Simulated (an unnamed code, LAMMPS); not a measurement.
## Molecular dynamics of amorphous polythiophene with methane (capped chains of 7 units) at 300 K (258 atoms)

Aim: follow amorphous polythiophene with methane (capped chains of 7 units) at 300 K (258 atoms) for a short time with forces from DFT, then look at structure and electrons in the last frame.

Calculated with the unnamed code; Kohn-Sham DFT, revPBE+D4, PAW (set soft_2), plane waves.

This is a report of a sequence of runs, with most program output left out.

### Step 1. The structure

The cell holds 258 atoms: 126 C, 28 S and 104 H. Its edges and angles: a = 14.999 Å, b = 14.999 Å, c = 14.999 Å, α = 90.0°, β = 90.0°, γ = 90.0°. 4 polythiophene chains of 7 units with methyl end groups, 6 methane placed at random, at 1.24 g/cm³; overlaps pushed apart, then 20 ps at 800 K with MMFF94 bonds, angles, torsions, charges and radii (Halgren, J. Comput. Chem. 17, 490 (1996)) in harmonic and 12-6 forms. Snapshot after 30 ps at 300 K and fixed volume.

What the set-up can't give: The network of contacts between molecules at the start is that of the classical potential that made the cell. The density was typed from a rule of thumb and may lie off the real one at this temperature. Only the Γ point is sampled, in a cell whose shortest periodic width is 15 Å.

### Step 2. The classical run that made the cell

A classical potential makes the cell.

This step: classical MD, MMFF94 bonds, angles, torsions, charges and radii (Halgren, J. Comput. Chem. 17, 490 (1996)) in harmonic and 12-6 forms; charges of ions scaled by 0.8 (LAMMPS 22 Jul 2025 - Update 4).

in.lmp

```
# amorphous polythiophene with methane
units real
atom_style full
boundary p p p
bond_style harmonic
angle_style harmonic
dihedral_style opls
improper_style harmonic
special_bonds lj 0 0 0.5 coul 0 0 0.75
read_data data.lmp
neigh_modify delay 0 every 1 check yes one 4000
comm_modify cutoff 12.0
timestep 0.5
thermo_style custom step time temp pe press density
thermo_modify norm yes
# push overlapping molecules apart
pair_style soft 2.6
pair_coeff * * 0.0
variable a equal ramp(1,60)
fix ad all adapt 1 pair soft a * * v_a
velocity all create 800 752839 mom yes dist gaussian
fix lim all nve/limit 0.03
fix lan all langevin 800 800 50 752840 zero yes
thermo 1000
run 3000 post no
unfix ad
pair_style lj/cut/coul/long 9.0
pair_modify mix arithmetic tail yes
pair_coeff 1 1 0.0678 3.3680   # C
pair_coeff 2 2 0.0678 3.5860   # C
pair_coeff 3 3 0.2681 3.7370   # S
pair_coeff 4 4 0.0216 2.5400   # H
kspace_style pppm 1.0e-4
thermo 100
# [... 16 lines left out ...]
compute msd all msd com yes
thermo 7500
fix md all nvt temp 300 300 100
run 30000 post no
print "== T300: mean square displacement over the hold $(c_msd[4]:%.2f) A^2"
unfix md
uncompute msd
write_dump all custom T300.dump id type xs ys zs modify sort id
```

Command:

```
$ lmp -in in.lmp -log none -nocite
```

The input also reads data.lmp (atoms, bonds and types; not printed here).

### Step 3. Single point at the start

A single point comes first, to see the forces before anything moves.

input.yaml

```yaml
crystal:
  lattice:
    - [14.9994, 0.0, 0.0]
    - [0.0, 14.9994, 0.0]
    - [0.0, 0.0, 14.9994]
  atoms:
    - { symbol: C, position: [0.69854, 0.11688, 0.91629] }
    - { symbol: C, position: [0.713, 0.03133, 0.87498] }
    - { symbol: C, position: [0.66658, 0.00292, 0.80552] }
    - { symbol: C, position: [0.66556, 0.9086, 0.79835] }
    - { symbol: C, position: [0.72586, 0.86959, 0.86011] }
    - { symbol: S, position: [0.76106, 0.94985, 0.93438] }
    - { symbol: C, position: [0.75531, 0.7821, 0.87015] }
    - { symbol: C, position: [0.75842, 0.71292, 0.80531] }
    - { symbol: C, position: [0.79755, 0.63095, 0.84136] }
    - { symbol: C, position: [0.82911, 0.64332, 0.92734] }
    - { symbol: S, position: [0.7967, 0.74729, 0.96655] }
    - { symbol: C, position: [0.88821, 0.58641, 0.97461] }
    - { symbol: C, position: [0.90438, 0.49698, 0.95469] }
    - { symbol: C, position: [0.97883, 0.46022, 0.0069] }
    - { symbol: C, position: [0.01594, 0.51817, 0.06283] }
    - { symbol: S, position: [0.9536, 0.6198, 0.06052] }
    - { symbol: C, position: [0.09683, 0.50859, 0.11384] }
    - { symbol: C, position: [0.14019, 0.43244, 0.13781] }
    - { symbol: C, position: [0.21996, 0.45273, 0.19026] }
    - { symbol: C, position: [0.23174, 0.5453, 0.19384] }
    - { symbol: S, position: [0.146, 0.59893, 0.15345] }
    - { symbol: C, position: [0.29909, 0.59519, 0.23684] }
    - { symbol: C, position: [0.37832, 0.56873, 0.27114] }
    - { symbol: C, position: [0.42802, 0.64054, 0.3155] }
    - { symbol: C, position: [0.38901, 0.71878, 0.29597] }
    - { symbol: S, position: [0.29848, 0.70746, 0.23641] }
    - { symbol: C, position: [0.42172, 0.80573, 0.31421] }
    - { symbol: C, position: [0.37098, 0.87992, 0.32719] }
    - { symbol: C, position: [0.42239, 0.94954, 0.35235] }
    - { symbol: C, position: [0.51337, 0.93472, 0.36285] }
    - { symbol: S, position: [0.53449, 0.82594, 0.3366] }
    - { symbol: C, position: [0.57703, 0.99741, 0.38966] }
    [... 220 atom lines left out ...]
    - { symbol: H, position: [0.61872, 0.52327, 0.80838] }
    - { symbol: C, position: [0.4769, 0.24384, 0.59031] }
    - { symbol: H, position: [0.50796, 0.27332, 0.53373] }
    - { symbol: H, position: [0.41714, 0.20723, 0.56851] }
    - { symbol: H, position: [0.45735, 0.29063, 0.64195] }
    - { symbol: H, position: [0.5175, 0.19118, 0.62197] }
kpoints:
  mp_grid: { grid: [1, 1, 1] }
hamiltonian:
  xc: revpbe
  dispersion: d4
scf:
  occupations: { method: fixed }
output:
  forces: true
```

Command:

```
$ dft run input.yaml --threads 4 --pin off --max-ram 8192MiB --backend cpu --events-out ev --progress --plain --runs-dir out
```

Run time: 56 s. Hardware: 4 threads of Arm Neoverse V2, shared host; peak memory 4.5 GiB; 3.7 min of CPU time.

Numbers from this run:

```
free energy            : -58759.3218 eV
free energy per atom   : -227.7493 eV/atom
SCF cycles             : 11
r.m.s. force component : 0.995 eV/Å
longest force          : 4.647 eV/Å
Fermi energy           : 1.807 eV
```

The r.m.s. force component of 0.99 eV/Å sets the starting point.

Neighbours are counted within 1.85 Å (C-C), 1.34 Å (C-H), 2.17 Å (C-S).

Length of the force by element and coordination:

```
element  coordination  atoms  mean length of the force (eV/Å)  spread   least  most
      C           all    126                             1.86   0.921   0.325  4.65
      C             3    112                             1.87   0.954   0.325  4.65
      C             4     14                             1.77   0.581   0.788  2.71
      H           all    104                            0.920   0.558  0.0978  2.93
      S           all     28                             1.68   0.929   0.194  4.15
```

### Step 4. Dynamics at 300 K

Without a thermostat the total energy must stay constant, which tests forces and time step. The time step is 0.5 fs, short enough for the stretching of bonds to hydrogen.

Edit input.yaml of step 3 so:

```diff
@@ -16 +16,8 @@
   forces: true
+md:
+  timestep: 0.5
+  n_steps: 56
+  ensemble: nve
+  temperature: 300
+  initial_velocities: maxwell_boltzmann
+  seed: 9156
```

It took 35 min on 4 threads; peak memory 4.5 GiB.

The program notes that it switched symmetry off.

Rows from the run:

```
time (fs)  T (K)  potential (meV/atom)  conserved (meV/atom)
      0.0    300                   0.0                  0.00
      2.0    300                   0.0                  0.00
      3.5    305                  -0.6                  0.01
      5.5    320                  -2.6                 -0.01
      7.5    325                  -3.1                  0.01
      9.5    335                  -4.5                 -0.02
     11.0    333                  -4.3                  0.00
     13.0    332                  -4.1                  0.00
     15.0    330                  -3.8                  0.01
     17.0    329                  -3.7                 -0.01
     18.5    323                  -3.0                  0.01
     20.5    325                  -3.2                 -0.02
     22.5    310                  -1.3                  0.01
     24.5    308                  -1.0                  0.00
     26.0    306                  -0.7                  0.01
     28.0    304                  -0.5                  0.00
```

Mean square displacement from the first frame to the last: C 0.022 Å², S 0.014 Å², H 0.091 Å².

The mean square displacement by time lag:

```
time lag (fs)   C (Å²)   H (Å²)   S (Å²)
         0.50   1.7e-5   1.9e-4   6.6e-6
         1.00   7.0e-5   7.3e-4   2.6e-5
         1.50   1.6e-4  0.00163   5.9e-5
         2.00   2.8e-4  0.00284   1.0e-4
         3.00   6.2e-4  0.00604   2.4e-4
         3.50   8.4e-4  0.00794   3.2e-4
         4.00  0.00108  0.00999   4.2e-4
         5.00  0.00166   0.0143   6.5e-4
         5.50  0.00198   0.0165   7.8e-4
         6.00  0.00232   0.0188   9.3e-4
         6.50  0.00269   0.0210  0.00109
         7.50  0.00347   0.0254  0.00144
         8.00  0.00388   0.0276  0.00163
         8.50  0.00431   0.0299  0.00184
         9.50  0.00519   0.0344  0.00228
        10.00  0.00565   0.0368  0.00252
        10.50  0.00611   0.0392  0.00276
        11.00  0.00657   0.0417  0.00302
        12.00  0.00751   0.0467  0.00357
        12.50  0.00799   0.0492  0.00385
        13.00  0.00846   0.0516  0.00415
        14.00  0.00940   0.0562  0.00476
```

The drift taken off is the plain mean over atoms, not the centre of mass, so with hydrogen in the cell the heavy atoms' values at short lags are too large.

Over the second half of 28 fs the temperature averages 318 K with swings of 10 K r.m.s. The conserved energy stays within 0.034 meV/atom, peak to peak. From first frame to last H has the largest mean square displacement, 0.091 Å² at the end; the farthest move is 0.73 Å. The run spans 0.03 ps, too short for its means to be equilibrium values.

### Step 5. Local order late in the run

The g(r) is a mean over the second half; what follows it is taken at the last frame.

Bonds before and after, by the cutoffs listed below:

```
pair  bonds before  bonds after  mean before (Å)  mean after (Å)  spread before (Å)  spread after (Å)
 C-C           116          116            1.403           1.415              0.042             0.043
 C-H           104          104            1.087           1.098              0.029             0.031
 C-S            56           56            1.712           1.775              0.035             0.037
```

Density 1.24 g/cm³, 13.08 Å³ an atom.

Mean of 16 frames. g(r), total and by pair (bins of 0.2 Å):

```
r (Å)  total   C-C   C-H   C-S   H-H   H-S   S-S
 1.00   1.97  0.00  4.99  0.00  0.00  0.00  0.00
 1.20   1.52  0.00  3.87  0.00  0.00  0.00  0.00
 1.40   2.26  9.48  0.00  0.00  0.00  0.00  0.00
 1.60   0.17  0.33  0.00  0.09  0.47  0.00  0.00
 1.80   1.37  0.00  0.00  6.73  4.02  0.00  0.00
 2.00   0.11  0.00  0.16  0.00  0.31  0.00  0.00
 2.20   1.17  0.21  2.63  0.00  0.56  0.00  0.00
 2.40   0.71  2.05  0.13  0.00  1.04  0.00  0.00
 2.60   1.09  1.66  0.14  3.22  1.75  0.19  0.00
 2.80   0.84  0.01  0.74  2.60  1.06  1.06  0.00
 3.00   0.68  0.06  0.93  0.16  0.97  1.33  0.77
 3.20   0.71  0.21  0.86  0.59  0.86  0.99  2.57
 3.40   0.87  0.18  1.30  0.51  1.08  0.82  1.04
 3.60   0.85  0.57  0.72  0.69  1.07  2.04  0.83
 3.80   1.06  1.69  0.76  0.54  1.11  1.31  0.30
 4.00   0.99  1.11  0.91  0.94  1.21  0.73  0.77
 4.20   1.01  0.95  1.03  1.18  1.08  0.72  1.67
 4.40   1.08  0.99  1.21  0.91  1.02  0.97  2.50
 4.60   1.15  1.18  1.23  1.23  0.96  0.98  0.86
 4.80   1.15  1.27  1.06  1.40  1.20  0.89  0.99
 5.00   1.09  1.18  1.04  1.34  1.13  0.78  0.92
 5.20   1.02  1.00  1.03  1.23  1.10  0.76  0.48
 5.40   1.03  1.05  1.02  0.81  1.10  1.12  1.10
 5.60   0.97  0.97  0.98  0.90  1.03  0.86  0.84
 5.80   1.04  1.11  1.01  1.05  1.02  0.98  0.85
 6.00   1.01  1.02  0.94  1.17  1.05  0.98  1.27
 6.20   0.95  1.10  0.85  0.88  0.96  0.94  2.08
 6.40   0.95  0.96  0.91  1.00  1.00  0.94  0.66
```

Bonds by pair of elements; cutoffs follow the first minimum of g(r), held within bounds set by covalent radii, and pairs that aren't listed don't count as bonded:

```
pair A-B  cutoff (Å)  bonds  mean length (Å)  spread (Å)  shortest (Å)  B about A  A about B
     C-C        1.85    116             1.42       0.043          1.33       1.84       1.84
     C-H        1.34    104             1.10       0.031          1.02      0.825          1
     C-S        2.21     56             1.77       0.037          1.70      0.444          2
```

How many atoms have how many bonded neighbours:

```
element  mean    1   2    3   4
      C  3.11    0   0  112  14
      H     1  104   0    0   0
      S     2    0  28    0   0
```

Bond angles, per cent of each kind in bins of 5°:

```
angle (°)  C-C-H  C-C-C  C-C-S  H-C-H  C-S-C
    85–90    0.0    0.0    0.0    0.0   50.0
    90–95    0.0    0.0    0.0    0.0   50.0
   95–100    0.0    0.0    0.0    3.3    0.0
  100–105    4.4    0.0    0.0   20.0    0.0
  105–110    4.4    4.5   13.4   31.7    0.0
  110–115    5.1   35.7   42.0   30.0    0.0
  115–120   20.6    9.8   26.8   13.3    0.0
  120–125   38.2    6.2   17.9    1.7    0.0
  125–130   22.8   25.9    0.0    0.0    0.0
  130–135    4.4   17.0    0.0    0.0    0.0
  135–140    0.0    0.9    0.0    0.0    0.0
```

Bond angles (no mean is given where the spread exceeds 20°):

```
angle  count  mean (°)  spread (°)
C-C-H    136       121         6.6
C-C-C    112       121         8.4
C-C-S    112       115         4.4
H-C-H     60       109         5.3
C-S-C     28      90.2         1.9
```

Bond length by coordination (bonds to H left out):

```
element  coordination  atoms  mean bond length (Å)
      C             3    112                  1.48
      C             4      8                  1.51
```

Rings of the network by King's shortest-path rule, up to 12 atoms, one path for each pair of neighbours; H, halogens, alkali and alkaline-earth atoms are left out, and the last column divides by all other atoms, bonded or not:

```
ring size (atoms)  rings  per network atom
                5     28             0.182
```

Counting bonds as in the table, 89 % of C atoms have 3, all H atoms have 1 and all S atoms have 2 bonded neighbours. The C-C-H angle averages 121° with a spread of 7°. All rings counted have 5 atoms.

(Part 1 of 2 ends here.)

[Logs are printed without paths, hosts, clocks, repeated set-up lines and the standing remarks that a program may print on its own settings, such as how far it seeks lower states.]

[Hosts, paths, dates, database ids (printed as entryN), source tags and the programs' standing remarks are cut or masked in the printed files.]

[The MMFF94 radii named for the starting cell were scaled by 0.96; in molecules described by MMFF94, hydrogen bound to N, O or S took a small fixed 12-6 site in their place.]
